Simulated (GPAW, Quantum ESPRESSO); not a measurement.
Consider TiS (P-6m2).

```xyz
2
Lattice="3.2672 0.0000 0.0000 -1.6336 2.8295 0.0000 0.0000 0.0000 3.2171" Properties=species:S:1:pos:R:3 pbc="T T T"
Ti    1.6336    0.9432    0.0000
S     0.0000    0.0000    1.6085
```

Absorber: atom 1, with 6 S at 2.48 Å (trigonal prismatic, site symmetry -6m2). Method: Quantum ESPRESSO XSpectra, LDA, excited-electron core hole (neutral cell), 12-atom cell with 5.7 Å between holes, 6×6×5 k points, dipole transitions, Lorentzian half width 0.3 eV up to 4 eV, rising linearly to 2.5 eV at 25 eV.

Question: Where do the maxima of the Ti L₃ edge fall?

Main maxima up to 30 eV above the zero (height): 0.9 eV (5.85) and 7.2 eV (0.64). At an L edge the dipole rule selects empty d (and weakly s) states on the absorber, and the strong line at the onset measures the empty part of its d band. 2p–3d multiplets, which reshape such L edges, aren't in a one-electron spectrum. The total-energy difference is 455.52 eV. Two terms are added: -1.48 eV, since the hole is spin-paired here and a spin-polarised one costs that much less in the free atom (computed apart); −2.13 eV, a third of the tabulated L₂–L₃ splitting, since the scalar-relativistic hole is their mean. The photon energy is then 451.91 eV. The tabulated edge of the element is 453.8 eV. The functional leaves an error of a few eV in such absolute values.

The Ti L₃ spectrum (energy from the energy zero of the input (xe0, at the border of filled and empty states); intensity scaled to a mean of 1 over the first 20 eV; the points at xe0, where the cut of filled states can leave a spike, are interpolated; polarised curves are means over the symmetry-equivalent atoms):

```csv
E (eV),isotropic,ε ⊥ c,ε ∥ c
-2.0,0.17,0.16,0.18
-1.5,0.25,0.24,0.27
-1.0,0.42,0.41,0.45
-0.5,0.90,0.87,0.96
0.0,3.07,2.94,3.34
0.5,5.20,5.00,5.60
1.0,5.84,5.55,6.42
1.5,4.91,4.93,4.86
2.0,3.12,3.09,3.18
2.5,1.93,1.95,1.88
3.0,1.37,1.35,1.41
3.5,0.98,0.93,1.08
4.0,0.53,0.52,0.54
4.5,0.44,0.49,0.34
5.0,0.44,0.49,0.33
5.5,0.49,0.55,0.37
6.0,0.52,0.57,0.42
6.5,0.58,0.62,0.50
7.0,0.63,0.67,0.56
7.5,0.63,0.65,0.59
8.0,0.57,0.57,0.56
8.5,0.54,0.52,0.56
9.0,0.55,0.53,0.59
9.5,0.53,0.51,0.57
10.0,0.49,0.47,0.52
10.5,0.45,0.44,0.47
11.0,0.43,0.42,0.44
11.5,0.41,0.41,0.41
12.0,0.40,0.41,0.40
12.5,0.40,0.40,0.39
13.0,0.40,0.40,0.39
13.5,0.39,0.39,0.39
14.0,0.37,0.37,0.38
14.5,0.36,0.36,0.36
15.0,0.35,0.35,0.35
15.5,0.35,0.35,0.35
16.0,0.35,0.35,0.35
16.5,0.36,0.36,0.35
17.0,0.37,0.37,0.36
17.5,0.38,0.39,0.36
18.0,0.40,0.41,0.37
18.5,0.41,0.42,0.39
19.0,0.42,0.43,0.40
19.5,0.43,0.44,0.41
20.0,0.43,0.43,0.42
20.5,0.43,0.43,0.42
21.0,0.42,0.43,0.42
21.5,0.42,0.42,0.42
22.0,0.42,0.42,0.42
22.5,0.42,0.42,0.43
23.0,0.42,0.42,0.43
23.5,0.42,0.42,0.43
24.0,0.43,0.42,0.44
24.5,0.43,0.43,0.44
25.0,0.44,0.43,0.45
25.5,0.44,0.44,0.46
26.0,0.45,0.45,0.46
26.5,0.46,0.46,0.47
27.0,0.47,0.47,0.48
27.5,0.48,0.48,0.49
28.0,0.49,0.48,0.49
28.5,0.49,0.49,0.49
29.0,0.49,0.49,0.49
29.5,0.49,0.49,0.49
30.0,0.48,0.48,0.49
30.5,0.48,0.48,0.48
31.0,0.48,0.48,0.48
31.5,0.48,0.48,0.48
32.0,0.48,0.48,0.48
```

One-electron theory leaves out the 2p–3d multiplets that shape measured L edges of 3d elements, and the L₂ edge isn't added. The unit cell's mesh shows no gap over 0.35 eV. That is right for a metallic compound; for a small-gap or correlated insulator it would be the fault of the functional or of the assumed magnetic order, and the hole would be screened too well. The holes are only 5.7 Å apart, so the shape is probably not converged with cell size; no larger cell was run here. The structure is a computed Materials Project entry and may be a hypothetical form.

Measured cost of the runs behind these results (LDA, TiS, cutoff 40 Ry), on shared hosts:

| program | run | atoms | k-mesh | core hole | hardware | wall time |
| --- | --- | --- | --- | --- | --- | --- |
| Quantum ESPRESSO's pw.x | SCF | 2 | 9×9×8 | – | 4 MPI ranks of Arm Neoverse V2 | 2.3 s |
| Quantum ESPRESSO's pw.x | SCF | 12 | 5×5×4 | XCH | 4 MPI ranks of Arm Neoverse V2 | 48 s |
| Quantum ESPRESSO's xspectra.x | a stored spectrum broadened anew | 12 | 6×6×5 | XCH | 1 thread of Arm Neoverse V2 | 13 s |

Each time is that of one step. Some steps read the files of earlier runs, which need not all be listed here.

[Banner, clock and machine lines of the logs are left out without a mark of their own.]

[Logs are printed without paths, hosts, clocks, repeated set-up lines and the standing remarks that a program may print on its own settings, such as how far it seeks lower states.]

[Hosts, paths, dates, database ids (printed as entryN), source tags and the programs' standing remarks are cut or masked in the printed files.]

[Lists of maxima count a maximum above −3 eV only where it reaches 4 % of the highest in the window and stands out from its surroundings by 2 % of it (1.5 % where it reaches 55 %); shoulders and weaker maxima are passed over, and of the rest the first, up to two pre-edge ones and the few strongest are named.]

[This study's Quantum ESPRESSO runs used version 7.5.]
